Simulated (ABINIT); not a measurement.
# Quasiparticle gap of NaHO (R3m) in ABINIT, part 3 of 3

How does a plane-wave GW calculation on NaHO (R3m) run from the first input to the gap?

ABINIT 10.8.3; LDA and many-body steps on it, plane waves. Known limits of the many-body steps: not at the basis limit; coarse k mesh.

So far. Step 3 (Bands along the symmetry lines): The gap is 3.075 eV, as in the run before at this level. Step 4 (Empty states on the mesh, 4×4×4 mesh, 25 bands): On this mesh the gap is 3.075 eV.

## Step 5: Screening, 4×4×4 mesh, 21 bands, screening to 87.1 eV

The RPA dielectric matrix is built and inverted for each q.

This step: RPA screening on LDA, plane waves, norm-conserving pseudopotentials.

run.abi reads:

```
acell 3*1.0 Angstrom
rprim 
  1.905653384186 1.100229494321 2.540512334809
  -1.905653384186 1.100229494321 2.540512334809
  -0.000000000000 -2.200458988704 2.540512334782
ntypat 3
znucl 11 1 8
natom 3
typat 1 2 3
xred 
  0.014030000000 0.014030000000 0.014030000000
  0.613306000000 0.613306000000 0.613306000000
  0.485869000000 0.485869000000 0.485869000000
pp_dirpath "pseudos"
pseudos "Na.upf, H.upf, O.upf"
ecut 38
ngkpt 4 4 4
nshiftk 1
shiftk 0 0 0
kptopt 1
chksymbreak 0
istwfk *1
occopt 1
irdwfk 1
optdriver 3
nband 21
ecuteps 3.2
inclvkb 2
awtr 1
symchi 1
indata_prefix "in"
outdata_prefix "out"
tmpdata_prefix "tmp"
```

Launch:

```
$ OMP_NUM_THREADS=1 mpirun -n 4 abinit run.abi > log
```

Numbers of over 12 decimals in the logs are rounded to 6 here.

Log:

```text
.Version 10.8.3 of ABINIT. v10.8.2 released Aug 2026.

 Symmetries : space group R3 m (#160); Bravais hR (rhombohedral)
[... echo of the input left out ...]
== DATASET  1 ==================================================================
-   mpi_nproc: 4, omp_nthreads: 1 (-1 if OMP is not activated)

--- !DatasetInfo
iteration_state: {dtset: 1, }
dimensions: {natom: 3, nkpt: 13, mband: 21, nsppol: 1, nspinor: 1, nspden: 1, mpw: 2428, }
cutoff_energies: {ecut:  38.0, pawecutdg:  -1.0, }
electrons: {nelect:   1.60000000E+01, charge:   0.00000000E+00, occopt:   1.00000000E+00, tsmear:   1.00000000E-02, }

 SCREENING: Calculation of the susceptibility and dielectric matrices

 Based on a program developped by R.W. Godby, V. Olevano, G. Onida, and L. Reining.
 Incorporated in ABINIT by V. Olevano, G.-M. Rignanese, and M. Torrent.
.Using double precision arithmetic ; gwpc =  8

[... cell and pseudopotentials left out ...]
--------------------------------------------------------------------------------

 ==== K-mesh for the wavefunctions ====
 Number of points in the irreducible wedge :    13
[... list of points left out ...]
 Together with  6 symmetry operations and time-reversal symmetry
 yields    64 points in the full Brillouin Zone.

 ==== Q-mesh for the screening function ====
 Number of points in the irreducible wedge :    13
[... list of points left out ...]
 Together with  6 symmetry operations and time-reversal symmetry
 yields    64 points in the full Brillouin Zone.

 setmesh: FFT mesh size selected  =    24x   24x   24
          total number of points  =        13824

 vcoul_init : cutoff-mode = AUXILIARY_FUNCTION
 q-points for optical limit:   1
     1)      0.000010    0.000020    0.000030

- screening: taking advantage of time-reversal symmetry
- Maximum band index for partially occupied states nbvw = 8
- Remaining bands to be divided among processors   nbcw = 13
- Number of bands treated by each node ~3

 Number of electrons calculated from density =   16.0000; Expected =   16.0000
 average of density, n =  0.074186
 r_s =    1.4764
 omega_plasma =   26.2735 [eV]

 calculating chi0 at frequencies [eV] :
  1    0.000000E+00    0.000000E+00
  2    0.000000E+00    2.627347E+01

--------------------------------------------------------------------------------
  q-point number  1        q = ( 0.000000, 0.000000, 0.000000) [r.l.u.]
--------------------------------------------------------------------------------
[... chi0 elements left out ...]
 For q-point:  0.000010 0.000020 0.000030
  dielectric constant =   2.3403
  dielectric constant without local fields =   2.5317

  Average fulfillment of the sum rule on Im[epsilon] for q-point    1 :     17.10  [%]
[... wings left out ...]
  q-point number  2        q = ( 0.250000, 0.000000, 0.000000) [r.l.u.]
--------------------------------------------------------------------------------
[... chi0 elements left out ...]
  Average fulfillment of the sum rule on Im[epsilon] for q-point    2 :     33.78  [%]

 [... 11 further q-points ...]
```

Run time: 4.6 s. Hardware: 4 MPI ranks of Arm Neoverse V2, shared host; peak memory 0.42 GiB.

This step gave:

```yaml
eps_infinity_with_local_fields_on_this_mesh_along_the_program_s_q_direction: 2.340
the_same_without_local_fields: 2.532
plasma_frequency: 26.27 eV
plane_waves_in_the_screening_matrix: 57
```

Local fields lower ε∞ by 8 %. On a Γ-centred mesh this coarse the value itself is usually too large, while a short band sum pulls it down.

## Step 6: Self-energy, 4×4×4 mesh, 21 bands, screening to 87.1 eV

The self-energy is evaluated for the states that the input lists, and the levels follow from it, in one-shot runs by the linearised quasiparticle equation.

This step: G0W0 on LDA, plane waves, norm-conserving pseudopotentials.

Changes to run.abi since step 5:

```diff
@@ -24,8 +24,15 @@
 irdwfk 1
-optdriver 3
+optdriver 4
 nband 21
+gwcalctyp 0
+ecutsigx 38
+symsigma 1
+nkptgw 1
+kptgw 
+  0.0000000000 0.0000000000 0.0000000000
+bdgw 
+  7 11
 ecuteps 3.2
-inclvkb 2
-awtr 1
-symchi 1
+irdscr 1
+ppmodel 1
 indata_prefix "in"
```

Log:

```text
.Version 10.8.3 of ABINIT. v10.8.2 released Aug 2026.

 Symmetries : space group R3 m (#160); Bravais hR (rhombohedral)
[... echo of the input left out ...]
== DATASET  1 ==================================================================
-   mpi_nproc: 4, omp_nthreads: 1 (-1 if OMP is not activated)

--- !DatasetInfo
iteration_state: {dtset: 1, }
dimensions: {natom: 3, nkpt: 13, mband: 21, nsppol: 1, nspinor: 1, nspden: 1, mpw: 2428, }
cutoff_energies: {ecut:  38.0, pawecutdg:  -1.0, }
electrons: {nelect:   1.60000000E+01, charge:   0.00000000E+00, occopt:   1.00000000E+00, tsmear:   1.00000000E-02, }

 SIGMA: Calculation of the GW corrections

 Based on a program developped by R.W. Godby, V. Olevano, G. Onida, and L. Reining.
 Incorporated in ABINIT by V. Olevano, G.-M. Rignanese, and M. Torrent.
.Using double precision arithmetic ; gwpc =  8

[... cell and pseudopotentials left out ...]
--------------------------------------------------------------------------------

 ==== K-mesh for the wavefunctions ====
 Number of points in the irreducible wedge :    13
[... list of points left out ...]
 Together with  6 symmetry operations and time-reversal symmetry
 yields    64 points in the full Brillouin Zone.

 ==== Q-mesh for screening function ====
 Number of points in the irreducible wedge :    13
[... list of points left out ...]
 Together with  6 symmetry operations and time-reversal symmetry
 yields    64 points in the full Brillouin Zone.

 vcoul_init : cutoff-mode = AUXILIARY_FUNCTION
 q-points for optical limit:   1
     1)      0.000010    0.000020    0.000030
 setmesh: FFT mesh size selected  =    36x   36x   36
          total number of points  =        46656

 Number of electrons calculated from density =   16.0000; Expected =   16.0000
 average of density, n =  0.074186
 r_s =    1.4764
 omega_plasma =   26.2735 [eV]

 === KS Band Gaps ===
  >>>> For spin  1
   Minimum direct gap =   3.0749 [eV], located at k-point      :   0.0000  0.0000  0.0000
   Fundamental gap    =   3.0749 [eV], Top of valence bands at :   0.0000  0.0000  0.0000
                                       Bottom of conduction at :   0.0000  0.0000  0.0000
 SIGMA fundamental parameters:
 PLASMON POLE MODEL  1
 number of plane-waves for SigmaX                 2413
 number of plane-waves for SigmaC and W             57
 number of plane-waves for wavefunctions          2413
 number of bands                                    21
 number of independent spin polarizations            1
 number of spinorial components                      1
 number of k-points in IBZ                          13
 number of q-points in IBZ                          13
 number of symmetry operations                       6
 number of k-points in BZ                           64
 number of q-points in BZ                           64
 number of frequencies for dSigma/dE                 9
 frequency step for dSigma/dE [eV]                0.25
 number of omega for Sigma on real axis              0
 max omega for Sigma on real axis  [eV]           0.00
 zcut for avoiding poles [eV]                     0.10

 EPSILON^-1 parameters (SCR file):
 dimension of the eps^-1 matrix on file             57
 dimension of the eps^-1 matrix used                57
 number of plane-waves for wavefunctions          2413
 number of bands                                    21
 number of q-points in IBZ                          13
 number of frequencies                               2
 number of real frequencies                          1
 number of imag frequencies                          1

 matrix elements of self-energy operator (all in [eV])

 Perturbative Calculation

--- !SelfEnergy_ee
iteration_state: {dtset: 1, }
kpoint     : [   0.000,    0.000,    0.000, ]
spin       : 1
KS_gap     :    3.075
QP_gap     :    6.049
Delta_QP_KS:    2.974
data: !SigmaeeData |
     Band     E0 <VxcDFT>   SigX SigC(E0)      Z dSigC/dE  Sig(E)    E-E0       E
        7  -0.702 -18.927 -24.865   4.466   0.787  -0.271 -20.085  -1.158  -1.860
        8  -0.702 -18.927 -24.865   4.466   0.787  -0.271 -20.085  -1.158  -1.860
        9   2.373 -10.279  -5.721  -2.460   0.865  -0.155  -8.464   1.816   4.188
       10  12.151  -7.750  -2.331  -2.872   0.869  -0.151  -5.537   2.214  14.365
       11  12.151  -7.750  -2.331  -2.872   0.869  -0.151  -5.537   2.214  14.365

== END DATASET(S) ==============================================================
================================================================================

 -outvars: echo values of variables after computation  --------
           etotal      0.0000000000E+00
            nband          21
             nkpt          13
          spgroup         160
 [... the other variables as echoed above ...]

 Calculation completed.
```

The job ended after 2.1 s (4 MPI ranks; peak memory 0.11 GiB).

Numbers from this step:

- G0W0 gap on the points computed: 6.048 eV
- starting gap on the mesh: 3.075 eV
- k of the valence top: 0, 0, 0
- k of the conduction bottom: 0, 0, 0
- Z at the valence top: 0.787
- Z at the conduction bottom: 0.865
- least direct G0W0 gap on the computed points: 6.048 eV

The gap on the mesh goes from 3.07 eV to 6.05 eV, a correction of +2.97 eV.

Limits: finite bands, cutoff and mesh; coarse k mesh. v1 is the top filled band, c1 the lowest empty one. The levels before and after the correction (eV, zero at the valence-band top of each column):

|  | conduction bottom | valence top |
| --- | --- | --- |
| Kohn-Sham | 3.07 | 0.00 |
| G0W0 | 6.05 | 0.00 |

```
             level  energy (eV)
Kohn-Sham  Γ v2-v1        0.000
Kohn-Sham     Γ c1        3.075
Kohn-Sham  Γ c2-c3       12.854
     G0W0  Γ v2-v1        0.000
     G0W0     Γ c1        6.048
     G0W0  Γ c2-c3       16.225
```

## Step 7: Where the time went

Times are wall times on 4 MPI ranks of Arm Neoverse V2, shared host, good to a factor of about two.

| step | time | share | memory (GiB) |
| --- | --- | --- | --- |
| ground state | 7.8 s | 32 % | 0.28 |
| bands along the symmetry lines | 6 s | 25 % | 0.27 |
| empty states on the mesh | 3.7 s | 15 % | 0.25 |
| screening | 4.6 s | 19 % | 0.42 |
| self-energy | 2.1 s | 9 % | 0.11 |

## Step 8: Results

```
LDA gap              : 3.07 eV, direct
G0W0 gap on the mesh : 6.05 eV
GW settings          : 4×4×4 mesh, 21 bands, screening to 87.1 eV, Godby-Needs plasmon pole
known limits         : not at the basis limit; coarse k mesh
```

In words: G0W0 moves the gap on the mesh from 3.07 eV to 6.05 eV (+2.97 eV), with Z of 0.79 and 0.86 at the edges. Local fields lower the RPA ε∞ on this mesh from 2.53 to 2.34; a Γ-centred mesh this coarse tends to raise both, most where the direct gap is narrow, while a short band sum lowers them. Only 1 of the mesh's irreducible points was corrected, so a valley elsewhere could overtake. Bands and cutoff are finite, so the gap is not at the basis limit. The miss can reach some tenths of an eV and take either sign; the mesh is an error of its own. In the G0W0 run levels were corrected at 1 k point alone, so a gap called «on the mesh» is the least over those, and an edge elsewhere would be missed. The 4×4×4 mesh is coarse for this cell, which bears on the long-range parts of exchange and screening.

[Paths, hosts, dates, memory and timing lines, banners, echoed tables and standing remarks are left out of the program output.]

[Logs are printed without paths, hosts, clocks, repeated set-up lines and the standing remarks that a program may print on its own settings, such as how far it seeks lower states.]

[Runs of the session that timed out or met a known fault of the program may be left out.]

[Hosts, paths, dates, database ids (printed as entryN), source tags and the programs' standing remarks are cut or masked in the printed files.]

[G0W0 gaps are taken among the corrected bands and points alone; a level outside them can change the order at an edge.]

[Where the unnamed code stands beside ABINIT at settings called matched, ABINIT's density can come from a denser mesh and the files from another edition; pairs whose starting gaps differed by over 0.03 eV were left out, so agreement reads better than it is.]
